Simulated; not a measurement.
# Direct or indirect: ZnH2O2 sheet (P-3m1)

```
CELL_PARAMETERS angstrom
3.23776 -0.02489 0.00000
1.63994 2.79183 0.00000
0.00000 0.00000 18.99000
ATOMIC_POSITIONS crystal
Zn 0.35779 0.28784 0.50000
O 0.02447 0.95451 0.55412
O 0.69112 0.62117 0.44588
H 0.02453 0.95456 0.60505
H 0.69107 0.62111 0.39495
```

Method: PBE, independent particles, without spin-orbit coupling, line width 0.1 eV (Gaussian). The band structure gives a fundamental gap of 2.37 eV. The spectrum of vertical transitions near the edge:

```tsv
E (eV)	absorbance (%), E ∥ xy
1.92	0.00
2.04	0.00
2.16	0.00
2.28	0.00
2.40	0.03
2.52	0.09
2.64	0.14
2.76	0.19
2.88	0.23
3.00	0.28
3.12	0.55
3.24	0.98
3.36	1.80
3.48	2.17
3.60	2.03
3.72	1.87
3.84	1.73
3.96	1.59
4.08	1.48
4.20	1.38
4.32	1.30
```

(1) Is the gap direct or indirect, and about where do vertical transitions set in?

Answers

(1) Direct: the band path has its least direct gap at the fundamental one, 2.37 eV, and the curves rise from there. Lines are broadened by 0.1 eV, which spreads the edge. Along the first axis the transitions at the gap are weak, so the curve there climbs slowly.

Note: cells built here by substitution need not match a known phase.

What the underlying runs cost (PBE, ZnH2O2, 5 atoms, k-mesh 9×9×1, cutoff 420 eV), all on 4 threads of Intel Xeon 6975P-C (Granite Rapids), shared host:

| run | dense mesh | wall time |
| --- | --- | --- |
| cell relaxation | – | 14 s |
| SCF and bands | – | 1.5 s |
| SCF and optical response | 15×15×1 | 11 s |

[Logs are printed without paths, hosts, clocks, repeated set-up lines and the standing remarks that a program may print on its own settings, such as how far it seeks lower states.]
